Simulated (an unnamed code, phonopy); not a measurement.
Records of electronic-structure calculations.

**Quasi-harmonic thermodynamics of NaI (Fm-3m)**

It takes space group Fm-3m (No. 225, cubic). Conventional cell: a = 6.260 Å, b = 6.260 Å, c = 6.260 Å, α = 90.00°, β = 90.00°, γ = 90.00°. Nearest to Na lie 6 I at 3.13 Å. Nearest to I lie 6 Na at 3.13 Å. Farther neighbours and most contacts between anions are not listed.

```xyz
2
Lattice="0.0000 3.1299 3.1299 3.1299 0.0000 3.1299 3.1299 3.1299 0.0000" Properties=species:S:1:pos:R:3 pbc="T T T"
Na    0.0000    0.0000    0.0000
I     3.1299    3.1299    3.1299
```

```
method                                           : DFT LDA, scalar-relativistic, plane waves, PAW
program                                          : the unnamed code and phonopy 4.10.0
settings of one run                              : cutoff 487.2 eV, 12×12×12 k-mesh, fixed occupations, search for lower states off, highest temperature 500 K, menu sort converge, 4×4×4 q-mesh, PAW set soft 2
cost                                             : 8 runs, 57 min in all on 8 threads of Arm Neoverse V1, shared host (the runs of this entry)
notes                                            : The program’s warnings: thermal expansion settings.
settings of these figures                        : LDA, 487.2 eV, k 12×12×12, q 4×4×4
volume expansion coefficient at 298 K            : 139.6 1e-6/K
C_P at 298 K                                     : 26.34 J/mol-atom/K
entropy at 298 K                                 : 48.99 J/mol-atom/K
isothermal bulk modulus at 298 K                 : 16.71 GPa
Grüneisen parameter at 298 K                     : 1.828
volume at 298 K                                  : 31.86 Å³/atom
principal linear expansion coefficients at 298 K : 46.52, 46.52, 46.52 1e-6/K
```

Near room temperature NaI expands by 140 × 10⁻⁶/K in volume by LDA, with C_P = 26.3 J/(mol K) per mole of atoms and B_T = 16.7 GPa. C_P at room temperature is 106 % of the classical 3R an atom; C_V is 98 %, and the rest is expansion work.

[Logs are printed without paths, hosts, clocks, repeated set-up lines and the standing remarks that a program may print on its own settings, such as how far it seeks lower states.]

[Hosts, paths, dates, database ids (printed as entryN), source tags and the programs' standing remarks are cut or masked in the printed files.]

[A step with changed settings may run another functional than the one named; its input shows which.]
